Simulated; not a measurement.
# In_Mg (0) in a 54-atom cell of MgO (Fm-3m), part 2 of 2

How does the lattice of MgO (Fm-3m) respond to In_Mg at charge 0, and which states lie at the filling edge? The model is a cell of 54 host atoms with 1 Mg taken out and 1 In put in.

Plane-wave PAW DFT, r2SCAN; relaxation and single points of a defect supercell.

So far: Starting point; Relaxation, r2SCAN.

**3. Single point**

Level of this step: plane-wave PAW DFT, r2SCAN; single point of a neutral defect supercell on the structure relaxed with r2SCAN; PAW set soft_1.

Defect states can disperse in a cell of this size, so the energy is taken again at a 2×2×2 shifted mesh, on the relaxed structure. This run also reports how far each state near the gap is spread, and the spin density at the nuclei.

The sampling is now a 2×2×2 shifted mesh.

q0_M1.point/input.yaml

```yaml
crystal:
  checkpoint: "../q0_M1.relax.run"
  host: checkpoint
basis:
  ecutwfc: 500
  xc_grid: 2
hamiltonian:
  xc: r2scan
  pseudopotentials: { kind: paw, paw: { folder: soft_1 } }
kpoints:
  mp_grid: { grid: [2, 2, 2], shift: [0.5, 0.5, 0.5] }
magnetization:
  spin_polarized: true
  initial_magnetization: 1
  spin_locking: { lock_magnetization: hard }
scf:
  occupations: { method: fermi_dirac, width: 0.01 }
  max_iter: 60
output:
  forces: true
  eigenvalues: true
  charged_corrections:
    epsilon: 3.24
    static_epsilon: 10.37
    defect_position: [0.666667, 0.666667, 0.333333]
  eigenstates: { localisation: true }
  populations: true
  efg: {}
checkpoint:
  read: "../q0_M1.relax.run"
  write: "../q0_M1.point.run"
  compress: false
  write_wavefunctions: false
  write_every: 100000
```

Command:

```bash
$ dft run input.yaml --threads 4 --pin off --max-ram 7536MiB --backend cpu --events-out ev --progress --plain --runs-dir out
```

Numbers of over 12 decimals in the logs are rounded to 6 here.

Output:

```text
[...]
Warning: at least one further symmetry operation maps every atom of the structure, as the run holds it, onto an atom to within 2.24e-5 (fractional), and is not used: no operation is sought that the atoms, as the run holds them, miss by more than 2.00e-5, [...]
[...]
crystal.checkpoint: the structure is that of <dir>, a `relax` run, at its step 5: its result, under r2scan at a charge of 0 e; 54 atoms read, 0 with a starting moment; crystal.structure_sha256 for this input is
In: output.efg is read without spin–orbit coupling, which moves field gradients at and beside such atoms by some per cent and up to a factor of two; PAW files take it under magnetization.noncollinear and magnetization.spin_orbit
[...]
Crystal: 54 atoms, lattice volume = 502.776 Å³
Basis set: ecut = 500 eV, 12675 PW (Γ), exchange–correlation on 144×144×144 points (8 copies of the dense FFT grid, shifted against one another)
Bands: 272, of which v1, the nominal top of the filled ones, is band 218 counted from 1 (217 counted from 0)
Symmetry: 1 space group operations
[...]
k-points: 4 of 8 (time reversal used)
[...]
Stability of the state it starts from, as read at its close in the collinear treatment: not read, because the mixer in use, unlike msr1, does not test its closes by its own steps (another_mixer); its run was given moments
Starting moments: Σ|m| = 1 μB on 54 of 54 sites; this step starts from the density that it was given
[...]
SCF iter  10: F=-71133.811970 eV  HF=-71133.811970 eV  |F-HF|=3.99e-9  |Δ(HF+E_count)|=   2.82e-8  Δρ=1.11e-6 (↑1.11e-6 ↓1.11e-6)  dr2=1.51e-8  dr2_τ=2.87e-10  dr2_m=1.60e-10  M=1.000 μB ∫|m|=1.111 μB  ethr=1.95e-11  ⟨swp⟩=3.4  Hψ=4837  notcnv=0
SCF 1 converged in 10 iterations: F = -71133.811970 eV  dr2 = 1.51e-8
[...]
this state was not tested for a lower state beside it, because the mixer in use, unlike msr1, does not test its closes by its own steps (another_mixer; see scf.mixing.algorithm and scf.lower_state_search)
SCF converged after 10 iterations
Magnetization: 1.0000 μB (218.0000 up, 217.0000 down)
Absolute magnetization: 1.0853 μB (∫|ρ↑−ρ↓|, with the PAW one-centre terms)
[...]
Per-site moments (μB) at R_I (Å): [(0.00287072, 0.827061), (0.00367371, 0.858934), (0.000362711, 0.866913), [... 51 left out ...]
Free energy (F): -71133.811970 eV
[...]
Internal energy: -71133.811970 eV  (E = F + TS)
E sigma→0 (E₀):  -71133.811970 eV
Fermi energy:    13.313343 (↑ 14.039881, ↓ 10.677175) eV
[...]
--- Forces (eV/Å), atoms counted from 1 ---
  atom   1  Mg     0.00251817     0.00205972    -0.03730852
  atom   2  O     -0.00564046    -0.00512665     0.00270876
  [... 10 atoms left out ...]
  atom  13  Mg     0.05690134    -0.00040537    -0.05705990
  [... 14 atoms left out ...]
  atom  28  O      0.00975711     0.00821968    -0.30796411
  [... 3 atoms left out ...]
  atom  32  O      0.00785859    -0.30702575     0.00792519
  [... 1 atom left out ...]
  atom  34  O      0.30781853    -0.00774896    -0.01020705
  [... 2 atoms left out ...]
  atom  37  Mg     0.00033521     0.05672849    -0.05729950
  [... 1 atom left out ...]
  atom  39  Mg    -0.05331429     0.00189629    -0.05436209
  [... 4 atoms left out ...]
  atom  44  O     -0.30841664     0.00803089     0.00904426
  [... 1 atom left out ...]
  atom  46  O     -0.00780941     0.30779864    -0.00882267
  [... 3 atoms left out ...]
  atom  50  O     -0.01007018    -0.00787033     0.30772295
  atom  51  In     0.00047591    -0.00039233    -0.00011038
  [... 3 atoms left out ...]
  max |Σ_I F_I| component: 1.51e-2 eV/Å
--- PAW observables at the nuclei: V_zz in 10²¹ V/m², potentials from the cell's mean, atoms counted from 1 ---
  [... 24 lines on atoms farther from the defect left out ...]
  atom  13  Mg V_zz =    +0.286179   η = 0.5525   by run symmetry: allowed
            electrostatic potential = -1106.038193 V   contact ρ = 7811.609699 e/Å³   contact ρ_s (e/Å³): all electrons +0.070865, valence +0.068808
  [... 28 lines on atoms farther from the defect left out ...]
  atom  28  O  V_zz =    +0.422012   η = 0.0078   by run symmetry: allowed
[...]
atom  32  O  V_zz =    +0.421051   η = 0.0076   by run symmetry: allowed
[...]
atom  34  O  V_zz =    +0.421585   η = 0.0078   by run symmetry: allowed
[...]
atom  37  Mg V_zz =    +0.285375   η = 0.5647   by run symmetry: allowed
[...]
atom  39  Mg V_zz =    +0.280454   η = 0.6742   by run symmetry: allowed
[...]
atom  44  O  V_zz =    +0.421983   η = 0.0075   by run symmetry: allowed
[...]
atom  46  O  V_zz =    +0.421861   η = 0.0079   by run symmetry: allowed
[...]
atom  50  O  V_zz =    +0.421237   η = 0.0079   by run symmetry: allowed
[...]
atom  51  In V_zz =    -0.032629   η = 0.0384   by run symmetry: allowed
[...]
--- Band table (eV; the first three rows and the last of 8) ---
[...]
[... further k-points left out ...]
--- Löwdin populations: 54 sites ---
  site symbol       q [e]    m [muB]
     0     Mg      8.4352     0.0046
     1      O      7.4267     0.0042
  [... 10 atoms left out ...]
    12     Mg      8.4262     0.0071
  [... 14 atoms left out ...]
    27      O      7.2876     0.0630
  [... 3 atoms left out ...]
    31      O      7.2876     0.0630
  [... 1 atom left out ...]
    33      O      7.2876     0.0630
  [... 2 atoms left out ...]
    36     Mg      8.4262     0.0071
  [... 1 atom left out ...]
    38     Mg      8.4263     0.0073
  [... 4 atoms left out ...]
    43      O      7.2876     0.0630
  [... 1 atom left out ...]
    45      O      7.2876     0.0630
  [... 3 atoms left out ...]
    49      O      7.2876     0.0630
    50     In     12.5124     0.4202
  [... 3 atoms left out ...]
  spilling = 0.008282 (of n_electrons = 435.000000)
```

Elapsed: 2.1 min, on 4 threads of Arm Neoverse V2, shared host; peak memory 3.9 GiB.

Reading the cycles: dr2 is the Hartree energy of the density residual (eV), the measure of convergence; HF is the Harris–Foulkes estimate of the energy, which meets the free energy F at convergence.

Under r2SCAN at a 2×2×2 shifted mesh the largest force component on this structure is 0.31 eV/Å, so it isn't at rest in these settings.

States next to the filling edge at the first k-point, on the run's own zero (eigenstates.tsv). The participation number counts the atoms that a state is spread over, of 54; bands count from 0.

```
spin  band  energy (eV)  occupation  participation  largest share on  share
down   211        7.597        1.00           26.7               O30   0.07
down   212        7.597        1.00           26.7               O20   0.05
down   213        7.758        1.00           16.1               O28   0.11
down   214        7.758        1.00           16.1               O32   0.13
down   215        7.963        1.00           30.0               O48   0.04
down   216        7.963        1.00           30.0               O38   0.04
down   217       13.385        0.00           15.4              In51   0.20
down   218       15.036        0.00           28.8              In51   0.13
down   219       16.070        0.00           38.3              In51   0.08
down   220       16.349        0.00           23.8              In51   0.12
down   221       16.349        0.00           23.8              In51   0.12
  up   212        7.528        1.00           23.2               O32   0.09
  up   213        7.669        1.00           25.3               O28   0.06
  up   214        7.669        1.00           25.3               O32   0.06
  up   215        7.926        1.00           29.8               O26   0.04
  up   216        7.926        1.00           29.8               O38   0.04
  up   217       12.907        1.00           10.5              In51   0.25
  up   218       14.838        0.00           39.1              In51   0.09
  up   219       15.877        0.00           29.5              In51   0.11
  up   220       16.064        0.00           18.7              In51   0.15
  up   221       16.065        0.00           18.7              In51   0.15
  up   222       16.493        0.00           48.8              In51   0.04
```

Under r2SCAN at the first k-point of a 2×2×2 shifted mesh, the highest filled state is spin up, spread over 10 of 54 atoms, and the lowest empty one, 0.48 eV above it, is spin down, spread over 15 of 54 atoms.

Löwdin populations of the atoms near the centre, and their excess over far atoms of the same element, which can also hold differences between inequivalent host sites (the log counts sites from 0):

```
atom  distance from the centre (Å)  electrons  excess
In51                          0.00     12.512       -
 O50                          2.22      7.288  -0.139
 O32                          2.23      7.288  -0.139
 O44                          2.23      7.288  -0.139
 O34                          2.23      7.288  -0.139
 O46                          2.23      7.288  -0.139
 O28                          2.23      7.288  -0.139
Mg37                          3.00      8.426  -0.010
```

The largest moments in the atoms' spheres: In51 0.14, O50 0.07, O32 0.07, O44 0.07, O34 0.07, O46 0.07 μB.

Isotropic hyperfine couplings from the contact spin densities (Fermi contact term with core polarisation, no dipolar part), the largest:

```
atom  isotope  distance from the centre (Å)  contact spin density (e/Å³)  A (MHz)
In51    115In                          0.00                         78.0  11383.8
 O50      17O                          2.22                         1.67   -149.6
 O44      17O                          2.23                         1.67   -149.6
 O32      17O                          2.23                         1.67   -149.6
 O34      17O                          2.23                         1.67   -149.6
 O46      17O                          2.23                         1.66   -149.6
 O28      17O                          2.23                         1.66   -149.5
 O52      17O                          3.64                        0.131    -11.7
 O26      17O                          3.64                        0.131    -11.7
 O54      17O                          3.64                        0.126    -11.3
```

From the caveats of place-levels on the r2SCAN run of this state at a 2×2×2 shifted mesh, each cut to its opening words:

- charge 0 (1 μB): its alignment with the host at atomic sites is doubtful: the cell is too small to show whether the defect's potential has decayed: take a larger one
- charge 0 (1 μB): flagged: stability check not made

**4. Results**

```yaml
charge: 0
total_moment: 1.00 μB, locked in the input
energy_gained_in_the_first_finished_relaxation_of_this_state_as_set_up: 1.55 eV, from the randomly displaced start
largest_displacement_from_the_ideal_sites: 0.12 Å
neighbours_of_in51: O 2.23, O 2.23, O 2.23, O 2.23, O 2.23, O 2.23 Å
move_of_in51_off_its_site: 0.00 Å
highest_filled_state_at_the_first_k_point: spin up, spread over 10 of 54 atoms
lowest_empty_state_at_the_first_k_point: 0.48 eV above it, spin down, spread over 15 of 54 atoms
largest_moment_in_an_atom_s_sphere: 0.14 μB on In51
```

At charge 0 the cell relaxes by 1.55 eV from its start (a figure that depends in part on that start) in its first finished relaxation; after the last one (r2SCAN) atoms stand up to 0.12 Å from the ideal sites; at the first k-point the highest filled state is spread over 10 of 54 atoms and the lowest empty one lies 0.48 eV above it. place-levels (r2SCAN) holds charge 0 at 1 μB, and puts (+1/0) at 5.20 eV and (0/−1) at 5.33 eV above the valence top, with a gap of 5.68 eV. The energy fell by 1.549 eV from the randomly displaced start; against the sites as typed, O50 ends farthest off, by 0.12 Å, once the mean shift is taken out. Keep in mind: the images are only 8.9 Å apart; r2SCAN makes the gap too small and tends to spread out bound carriers; spin–orbit coupling, which can matter with heavy atoms, is left out; force components of up to 0.31 eV/Å remain in a run at the final settings.

[Logs are printed without paths, hosts, clocks, repeated set-up lines and the standing remarks that a program may print on its own settings, such as how far it seeks lower states.]

[Hosts, paths, dates, database ids (printed as entryN), source tags and the programs' standing remarks are cut or masked in the printed files.]

[A defect's name tells the site on which it was built; relaxed atoms can leave that site.]

[For some hosts the program warned that the k-mesh of the response run may be too coarse for force constants and the static dielectric constant; such warnings are not shown here.]
